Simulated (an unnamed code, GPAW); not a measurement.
# SrPd2N2 (model structure): what the settings do to the optical spectrum

Aim: to see which settings the spectrum of SrPd2N2 (model structure) depends on. The structure is a model built here, which may or may not match a known phase. It was built so: All P replaced by N in the I4/mmm structure of SrP2Pd2. The cell is first relaxed with the unnamed code.

Main program and level: GPAW 26.7.0; DFT, PBE, plane-wave PAW (GPAW data sets), scalar-relativistic, RPA, optical limit.

Report form: the programs' logs are mostly left out.

### Step 1. Starting point

Symmetry: I4/mmm, No. 139, tetragonal system. Conventional cell: a = 3.841 Å, b = 3.841 Å, c = 8.802 Å, α = 90.00°, β = 90.00°, γ = 90.00°. Nearest to Pd lie 4 N at 2.26 Å. Nearest to Sr lie 10 N at 2.90 to 3.40 Å and 8 Pd at 2.92 Å. Nearest to N lie 1 N at 2.01 Å and 4 Pd at 2.26 Å and 5 Sr at 2.90 to 3.40 Å. All P replaced by N in the I4/mmm structure of SrP2Pd2. Farther neighbours and most contacts between anions are not listed.

### Step 2. Relaxation

Spectra hang on bond lengths, so the cell is first brought to its minimum.

This step: DFT, PBE, plane-wave PAW, default files, scalar-relativistic, relaxation (unnamed code).

input.yaml

```yaml
crystal:
  lattice:
    - [-1.92048777, 1.92048777, 4.40113668]
    - [1.92048777, -1.92048777, 4.40113668]
    - [1.92048777, 1.92048777, -4.40113668]
  atoms:
    - { symbol: Pd, position: [0.25, 0.75, 0.5] }
    - { symbol: Pd, position: [0.75, 0.25, 0.5] }
    - { symbol: Sr, position: [0.0, 0.0, 0.0] }
    - { symbol: "N", position: [0.614, 0.614, 0.0] }
    - { symbol: "N", position: [0.386, 0.386, 0.0] }
kpoints:
  mp_grid: { grid: [8, 8, 8] }
scf:
  occupations: { method: fermi_dirac, width: 0.05 }
hamiltonian:
  xc: pbe
output:
  forces: true
  stress: true
relax:
  f_tol: 0.02
  max_steps: 50
  cell: {}
```

Launch:

```sh
dft run input.yaml --threads 1 --pin off --max-ram 4096MiB --backend cpu --events-out ev --progress --plain --runs-dir out
```

The job ended after 91 s (1 thread of Intel Xeon 6975P-C (Granite Rapids), shared host; peak memory 0.52 GiB).

Step by step:

| step | energy less that of the first step (eV) | largest force component (eV/Å) | pressure (GPa) | volume (Å³) |
| --- | --- | --- | --- | --- |
| 1 | 0.0000 | 1.2365 | 16.27 | 64.93 |
| 2 | -0.4205 | 0.9138 | 1.70 | 70.79 |
| 3 | -0.6137 | 1.1332 | -1.49 | 72.01 |
| 4 | -1.1806 | 2.6904 | -3.11 | 71.95 |
| 5 | -2.4521 | 2.0294 | 4.41 | 72.13 |
| 6 | 7.9420 | 97.6853 | 70.74 | 75.08 |
| 7 | -2.6153 | 1.8370 | 2.13 | 73.93 |
| 8 | -2.7252 | 0.6519 | -1.27 | 78.81 |
| 9 | -2.7432 | 0.1012 | 0.19 | 78.69 |
| 10 | -2.7433 | 0.0297 | 0.12 | 78.68 |
| 11 | -2.7433 | 0.0004 | 0.02 | 78.74 |
| 12* | -2.8561 | 0.1040 | 1.92 | 78.74 |
| 13 | -2.8892 | 0.0083 | 0.81 | 80.54 |
| 14 | -2.8995 | 0.1566 | 0.19 | 81.86 |
| 15 | -2.8998 | 0.0475 | -0.04 | 81.87 |
| 16 | -2.8997 | 0.0006 | 0.00 | 81.89 |
| 17* | -2.9068 | 0.0095 | 0.03 | 81.89 |
| 18 | -2.9069 | 0.0005 | 0.01 | 81.97 |
| 19* | -2.9070 | 0.0005 | 0.01 | 81.97 |

Relaxation steps marked * repeat the geometry before them on a plane-wave basis chosen anew for their cell, so energy and pressure can jump there. Relaxation step 6 was tried and not accepted.

The run keeps the 16 symmetry operations that it works with, so distortions that break them were not tested.

| cell as run | before | after | change |
| --- | --- | --- | --- |
| a (Å) | 5.172 | 6.027 | +16.5 % |
| b (Å) | 5.172 | 6.027 | +16.5 % |
| c (Å) | 5.172 | 6.027 | +16.5 % |
| α (°) | 136.40 | 142.12 | +4.2 % |
| β (°) | 136.40 | 142.12 | +4.2 % |
| γ (°) | 63.36 | 54.64 | -13.8 % |
| volume (Å³/atom) | 12.99 | 16.39 | +26.2 % |

The atoms that moved most (Å, as changes of fractional coordinates times the final cell):

| atom | dx | dy | dz | length |
| --- | --- | --- | --- | --- |
| N4 | 0.000 | 0.000 | -0.621 | 0.621 |
| N5 | 0.000 | 0.000 | 0.621 | 0.621 |

Final coordinates:

```cif
data_structure
_symmetry_space_group_name_H-M 'P 1'
_symmetry_Int_Tables_number 1
_cell_length_a 6.0274
_cell_length_b 6.0274
_cell_length_c 6.0274
_cell_angle_alpha 142.122
_cell_angle_beta 142.122
_cell_angle_gamma 54.645
_cell_volume 81.97
loop_
_atom_site_label
_atom_site_type_symbol
_atom_site_fract_x
_atom_site_fract_y
_atom_site_fract_z
_atom_site_occupancy
Pd1 Pd 0.25000 0.75000 0.50000 1
Pd2 Pd 0.75000 0.25000 0.50000 1
Sr3 Sr 0.00000 0.00000 0.00000 1
N4 N 0.55606 0.55606 0.00000 1
N5 N 0.44394 0.44394 0.00000 1
```

The relaxation ends with a largest force component of 5.4e-4 eV/Å and a pressure of 0.01 GPa.

### Step 3. Ground state

The self-consistent density comes first; it also tells whether there is a gap, which decides the occupations and the need for a Drude term.

This step: DFT, PBE, plane-wave PAW (GPAW data sets), scalar-relativistic, ground state (GPAW 26.7.0).

gs.py

```python
from ase import Atoms
from ase.dft.bandgap import bandgap
from gpaw import GPAW, PW, FermiDirac

atoms = Atoms(['Pd', 'Pd', 'Sr', 'N', 'N'],
              cell=[[-1.956264674800, 1.956264674800, 5.354991494700],
                    [1.956264674800, -1.956264674800, 5.354991494700],
                    [1.956264674800, 1.956264674800, -5.354991494700]],
              scaled_positions=[[0.250000000000, 0.750000000000, 0.500000000000],
                                [0.750000000000, 0.250000000000, 0.500000000000],
                                [0.000000000000, 0.000000000000, 0.000000000000],
                                [0.556056813300, 0.556056813300, 1.000000000000],
                                [0.443943186700, 0.443943186700, 1.000000000000]],
              pbc=[True, True, True])
atoms.calc = GPAW(mode=PW(450), xc='PBE', kpts={'size': (8, 8, 8), 'gamma': True},
                  occupations=FermiDirac(0.05), maxiter=150, txt='gs.txt')
print('energy (eV)', atoms.get_potential_energy())
print('Fermi level (eV)', atoms.calc.get_fermi_level())
print('valence electrons', atoms.calc.get_number_of_electrons())
print('gap (eV)', bandgap(atoms.calc, output=None)[0])
print('direct gap (eV)', bandgap(atoms.calc, direct=True, output=None)[0])
atoms.calc.write('gs.gpw')
```

Launch:

```sh
OMP_NUM_THREADS=1 python gs.py
```

Read-outs, printed or worked out from the files:

```
energy       : -23.77 eV
Fermi energy : 7.314 eV
electrons    : 52
```

There are states at the Fermi level within the smearing, so the occupations stay smeared and the carriers get a Drude term.

### Step 4. Bands for the response

At the fixed density, many empty bands are solved on the mesh of the response, since the spectrum sums over them.

This step: DFT, PBE, plane-wave PAW (GPAW data sets), scalar-relativistic, bands at fixed density (GPAW 26.7.0).

nscf.py

```python
from ase.dft.bandgap import bandgap
from gpaw import GPAW, FermiDirac

calc = GPAW('gs.gpw').fixed_density(kpts={'size': (12, 12, 12), 'gamma': True}, nbands=61, convergence={'bands': 55},
                                    occupations=FermiDirac(0.05), txt='nscf.txt')
print('gap (eV)', bandgap(calc, output=None)[0])
print('direct gap (eV)', bandgap(calc, direct=True, output=None)[0])
print('top band over the Fermi level (eV)', min(calc.get_eigenvalues(kpt=k)[54] for k in range(len(calc.get_ibz_k_points()))) - calc.get_fermi_level())
calc.write('full.gpw', mode='all')
```

Launch:

```sh
OMP_NUM_THREADS=1 python nscf.py
```

### Step 5. Dielectric function, RPA

Local fields let the induced charge screen the field inside the cell, which as a rule lowers ε, most along directions where the density is uneven.

This step: DFT, PBE, plane-wave PAW (GPAW data sets), scalar-relativistic, RPA, optical limit (GPAW 26.7.0).

df.py

```python
from gpaw.response.df import DielectricFunction

df = DielectricFunction('full.gpw', frequencies={'type': 'nonlinear', 'domega0': 0.03, 'omega2': 8},
                        ecut=50,
                        eta=0.1,
                        nbands=55,
                        rate=0.05,
                        txt='df.txt')
for direction in ['x', 'z']:
    df.get_dielectric_function(xc='RPA', direction=direction, filename=f'df_{direction}.csv')
```

Launch:

```sh
OMP_NUM_THREADS=1 python df.py
```

The Im ε has structure finer than the step of the table below, so its rows give means over 1 eV, whole bins alone (the curve runs from 0.305 to 21.5 eV). Peaks (eV: height): E ∥ x 2.4: 13.1; E ∥ z 1.6: 20.4.

Sum at mesh points, not converged in k. Im ε against photon energy; means over each step:

| photon energy (eV) | E ∥ x | E ∥ z |
| --- | --- | --- |
| 1 | 25.3 | 19.4 |
| 2 | 10.9 | 15.5 |
| 3 | 7.13 | 9.95 |
| 4 | 3.42 | 6.76 |
| 5 | 2.25 | 3.35 |
| 6 | 2.12 | 2.27 |
| 7 | 1.89 | 3.31 |
| 8 | 1.52 | 2.63 |
| 9 | 1.15 | 1.80 |
| 10 | 1.28 | 1.22 |
| 11 | 1.48 | 1.22 |
| 12 | 2.10 | 1.01 |
| 13 | 1.98 | 0.910 |
| 14 | 1.46 | 0.865 |
| 15 | 0.998 | 1.04 |
| 16 | 0.893 | 1.04 |
| 17 | 0.846 | 0.924 |
| 18 | 0.880 | 1.12 |
| 19 | 0.867 | 0.951 |
| 20 | 0.887 | 0.989 |

### Step 6. Another setting tried

In this try the input is made faulty on purpose, to show what that does.

df.py

```python
from gpaw.response.df import DielectricFunction

df = DielectricFunction('full.gpw', frequencies={'type': 'nonlinear', 'domega0': 0.03, 'omega2': 8},
                        ecut=50,
                        eta=0.005,
                        nbands=55,
                        rate=0.05,
                        txt='df.txt')
for direction in ['x']:
    df.get_dielectric_function(xc='RPA', direction=direction, filename=f'df_{direction}.csv')
```

Launch:

```sh
OMP_NUM_THREADS=1 python df.py
```

The run finished. A setting was moved off its sound value on purpose, so it serves as a test and not as the result.

The fault put into the input: a broadening far under the mesh's level spacing.

The cure is to go back to the base run's input.

The Im ε has structure finer than the step of the table below, so its rows give means over 0.5 eV, whole bins alone (the curve runs from 0.305 to 21.5 eV). Peaks (eV: height): sound run 2.43: 13.1; this run 0.37: 130, 0.56: 75.2, 0.65: 62.5.

The runs together. The Im ε by photon energy; means over each step:

| photon energy (eV) | sound run | this run |
| --- | --- | --- |
| 1.0 | 21.7 | 21.2 |
| 1.5 | 11.9 | 11.2 |
| 2.0 | 10.3 | 10.0 |
| 2.5 | 11.8 | 13.0 |
| 3.0 | 6.68 | 6.53 |
| 3.5 | 3.85 | 3.41 |
| 4.0 | 3.61 | 3.71 |
| 4.5 | 2.64 | 2.47 |
| 5.0 | 2.28 | 2.22 |
| 5.5 | 2.09 | 2.00 |
| 6.0 | 2.13 | 2.11 |
| 6.5 | 2.08 | 2.13 |
| 7.0 | 1.86 | 1.83 |
| 7.5 | 1.78 | 1.82 |
| 8.0 | 1.47 | 1.40 |
| 8.5 | 1.23 | 1.21 |
| 9.0 | 1.12 | 1.06 |
| 9.5 | 1.22 | 1.21 |
| 10.0 | 1.27 | 1.26 |
| 10.5 | 1.27 | 1.20 |
| 11.0 | 1.54 | 1.60 |
| 11.5 | 1.64 | 1.63 |
| 12.0 | 2.10 | 2.13 |
| 12.5 | 2.43 | 2.61 |
| 13.0 | 1.97 | 1.97 |
| 13.5 | 1.57 | 1.56 |
| 14.0 | 1.52 | 1.57 |
| 14.5 | 1.21 | 1.17 |
| 15.0 | 0.987 | 0.957 |
| 15.5 | 0.912 | 0.881 |
| 16.0 | 0.915 | 0.922 |
| 16.5 | 0.809 | 0.773 |
| 17.0 | 0.834 | 0.813 |
| 17.5 | 0.922 | 0.956 |
| 18.0 | 0.852 | 0.827 |
| 18.5 | 0.892 | 0.901 |
| 19.0 | 0.864 | 0.858 |
| 19.5 | 0.865 | 0.856 |
| 20.0 | 0.899 | 0.910 |
| 20.5 | 0.876 | 0.864 |
| 21.0 | 0.932 | 0.938 |

### Step 7. Broadening, 0.02 eV

Only the lines' width or shape changes, not the transitions.

Edit df.py of step 6 so:

```diff
@@ -4,3 +4,3 @@
                         ecut=50,
-                        eta=0.005,
+                        eta=0.02,
                         nbands=55,
```

Launch:

```sh
OMP_NUM_THREADS=1 python df.py
```

The Im ε has structure finer than the step of the table below, so its rows give means over 1 eV, whole bins alone (the curve runs from 0.305 to 21.5 eV). Peaks (eV: height): base run 2.4: 13.1; broadening, 0.02 eV 0.4: 111.

The runs together. The Im ε by photon energy; means over each step:

| photon energy (eV) | base run | broadening, 0.02 eV |
| --- | --- | --- |
| 1 | 25.3 | 25.8 |
| 2 | 10.9 | 11.1 |
| 3 | 7.13 | 7.11 |
| 4 | 3.42 | 3.35 |
| 5 | 2.25 | 2.15 |
| 6 | 2.12 | 2.12 |
| 7 | 1.89 | 1.89 |
| 8 | 1.52 | 1.53 |
| 9 | 1.15 | 1.10 |
| 10 | 1.28 | 1.28 |
| 11 | 1.48 | 1.46 |
| 12 | 2.10 | 2.15 |
| 13 | 1.98 | 2.03 |
| 14 | 1.46 | 1.48 |
| 15 | 0.998 | 0.967 |
| 16 | 0.893 | 0.886 |
| 17 | 0.846 | 0.838 |
| 18 | 0.880 | 0.879 |
| 19 | 0.867 | 0.862 |
| 20 | 0.887 | 0.889 |

### Step 8. Coarser mesh, 8×8×8

A change of the response mesh tests the sum over the zone.

This step: DFT, PBE, plane-wave PAW (GPAW data sets), scalar-relativistic, bands at fixed density (GPAW 26.7.0).

Edit nscf.py of step 4 so:

```diff
@@ -3,3 +3,3 @@
 
-calc = GPAW('gs.gpw').fixed_density(kpts={'size': (12, 12, 12), 'gamma': True}, nbands=61, convergence={'bands': 55},
+calc = GPAW('gs.gpw').fixed_density(kpts={'size': (8, 8, 8), 'gamma': True}, nbands=61, convergence={'bands': 55},
                                     occupations=FermiDirac(0.05), txt='nscf.txt')
```

Launch:

```sh
OMP_NUM_THREADS=1 python nscf.py
```

### Step 9. Dielectric function on the coarser mesh, 8×8×8

This step: DFT, PBE, plane-wave PAW (GPAW data sets), scalar-relativistic, RPA, optical limit (GPAW 26.7.0).

Edit df.py of step 7 so:

```diff
@@ -4,3 +4,3 @@
                         ecut=50,
-                        eta=0.02,
+                        eta=0.1,
                         nbands=55,
```

Launch:

```sh
OMP_NUM_THREADS=1 python df.py
```

The sum runs over mesh points 0.28 Å⁻¹ apart with no interpolation, so peaks are partly noise of the mesh, and the Drude plasma energy, a sum over the Fermi surface, isn't converged.

The runs together. Im ε against photon energy; read off at these points:

| photon energy (eV) | base run | dielectric function on the coarser mesh, 8×8×8 |
| --- | --- | --- |
| 0.50 | 57.1 | 75.2 |
| 1.00 | 20.9 | 23.9 |
| 1.50 | 11.7 | 12.2 |
| 2.00 | 10.2 | 10.8 |
| 2.43 | 13.1 | 12.9 |
| 2.50 | 12.6 | 13.2 |
| 3.00 | 6.36 | 6.74 |
| 3.50 | 3.76 | 3.82 |
| 4.00 | 3.81 | 3.87 |
| 4.50 | 2.62 | 2.47 |
| 5.00 | 2.36 | 2.33 |
| 5.50 | 2.07 | 2.17 |
| 6.00 | 2.12 | 2.11 |
| 6.50 | 2.13 | 2.12 |
| 7.00 | 1.86 | 1.79 |
| 7.50 | 1.85 | 1.98 |
| 8.00 | 1.45 | 1.43 |
| 8.50 | 1.22 | 1.18 |
| 9.00 | 1.14 | 1.13 |
| 9.50 | 1.20 | 1.28 |
| 10.00 | 1.25 | 1.20 |
| 10.50 | 1.25 | 1.37 |
| 11.00 | 1.62 | 1.55 |
| 11.50 | 1.74 | 1.79 |
| 12.00 | 2.14 | 1.91 |
| 12.26 | 2.57 | 2.44 |
| 12.50 | 2.44 | 2.75 |
| 13.00 | 1.98 | 2.00 |
| 13.50 | 1.59 | 1.52 |
| 14.00 | 1.59 | 1.51 |
| 14.50 | 1.16 | 1.22 |
| 15.00 | 0.976 | 1.02 |
| 15.50 | 0.900 | 0.880 |
| 16.00 | 0.919 | 0.926 |
| 16.50 | 0.797 | 0.771 |
| 17.00 | 0.840 | 0.865 |
| 17.50 | 0.958 | 0.885 |
| 18.00 | 0.830 | 0.886 |
| 18.50 | 0.902 | 0.896 |
| 19.00 | 0.865 | 0.868 |
| 19.50 | 0.847 | 0.911 |
| 20.00 | 0.897 | 0.900 |
| 20.50 | 0.867 | 0.877 |
| 21.00 | 0.931 | 0.906 |

### Step 10. Results

In words: The carriers' damping of 0.05 eV is typed, not computed; it shapes the response at the lowest energies. The curves end at 21 eV, about where the summed bands run out. The cell grew by 26 % in the relaxation, which can come from the guessed start or, where layers or molecules are weakly bound, from the missing dispersion term; a larger cell lowers ε. In this version of GPAW the matrix elements of the optical limit are incomplete, which can lower ε − 1 by up to a tenth where first-row anions or d states rule, and shift it by more in d metals. GPAW's carrier term has the form −ωp²/(ω + i·rate)², which damps like twice the rate and fails at low energy, so the curves leave the lowest energies out. In the base run the sum runs over mesh points 0.19 Å⁻¹ apart with no interpolation, so peaks are partly noise of the mesh, and the Drude plasma energy, a sum over the Fermi surface, isn't converged.

[Machine, clock and banner lines and Python warnings are left out of the logs.]

[Logs are printed without paths, hosts, clocks, repeated set-up lines and the standing remarks that a program may print on its own settings, such as how far it seeks lower states.]

[Hosts, paths, dates, database ids (printed as entryN), source tags and the programs' standing remarks are cut or masked in the printed files.]
